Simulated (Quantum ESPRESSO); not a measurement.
# Calculated records

SiC (Moissanite 3C): what a setting does to the phonons. The structure is cubic, space group F-43m (No. 216). Conventional cell: a = 4.326 Å, b = 4.326 Å, c = 4.326 Å, α = 90.00°, β = 90.00°, γ = 90.00°. Nearest to Si lie 4 C at 1.87 Å. C has 4 Si at 1.87 Å nearest. Farther neighbours are not listed. The calculation used DFT LDA, scalar-relativistic, plane waves, PseudoDojo norm-conserving pseudopotentials in Quantum ESPRESSO 7.5, with cutoff 82 Ry, 12×12×12 k-mesh, fixed occupations, response threshold 1.00e-18, field response on, q point (0, 0, 0) in one of its runs. The space group after relaxation is F-43m, the volume per atom is 10.1 Å³ and the gap on the k-mesh is 1.31 eV. The highest optical zone-centre mode (no LO-TO term) is 798.1 cm⁻¹ and the highest mode moved by the LO-TO term is 973.9 cm⁻¹. The mean high-frequency dielectric constant is 6.88 and the largest Born charge in size (third of the trace) is 2.72 e. The mean static dielectric constant is 10.2, the imaginary optical modes at the zone centre (no q mesh in this session) are none and the shift between the two tightest values of k divisions is 0 cm⁻¹. The step to the tightest k divisions moves no mode (acoustic ones at Γ apart) by more than 0.05 cm⁻¹, and from k divisions 6 on these modes hold within 1 cm⁻¹ of the tightest run. Over the series in k divisions the highest listed mode runs from 798.1 to 812.7 cm⁻¹ and the CPU time spans a factor of 12. These are harmonic frequencies at zero temperature: anharmonic shifts and linewidths and thermal expansion are left out.

Wall times in the study that this comes from, which may hold more runs than are used here (LDA, SiC, 2 atoms), on shared hosts:

| program | run | k-mesh | cutoff | hardware | runs | wall time |
| --- | --- | --- | --- | --- | --- | --- |
| Quantum ESPRESSO's pw.x | SCF | 2×2×2 to 16×16×16 | 82 Ry | 4 MPI ranks of AMD EPYC 7B13 (Zen 3) | 8 | 1.6 to 12 s each |
| Quantum ESPRESSO's pw.x | cell relaxation | 10×10×10 | 98 Ry | 4 MPI ranks of AMD EPYC 7B13 (Zen 3) | 1 | 17 s |
| Quantum ESPRESSO's ph.x | phonons by linear response | 12×12×12 to 16×16×16 | 82 Ry | 4 MPI ranks of AMD EPYC 7B13 (Zen 3) | 3 | 37 to 70 s each |
| Quantum ESPRESSO's dynmat.x | zone-centre modes, IR and Raman | 12×12×12 | 82 Ry | 1 thread of AMD EPYC 7B13 (Zen 3) | 2 | 0.63 to 0.69 s each |
| Quantum ESPRESSO's ph.x | phonons by linear response (altered settings) | 2×2×2 to 8×8×8 | 82 Ry | 4 MPI ranks of AMD EPYC 7B13 (Zen 3) | 5 | 5.8 to 18 s each |

Each time is that of one step. Some steps read the files of earlier runs, which need not all be listed here.

[Hosts, paths, dates, database ids (printed as entryN), source tags and the programs' standing remarks are cut or masked in the printed files.]
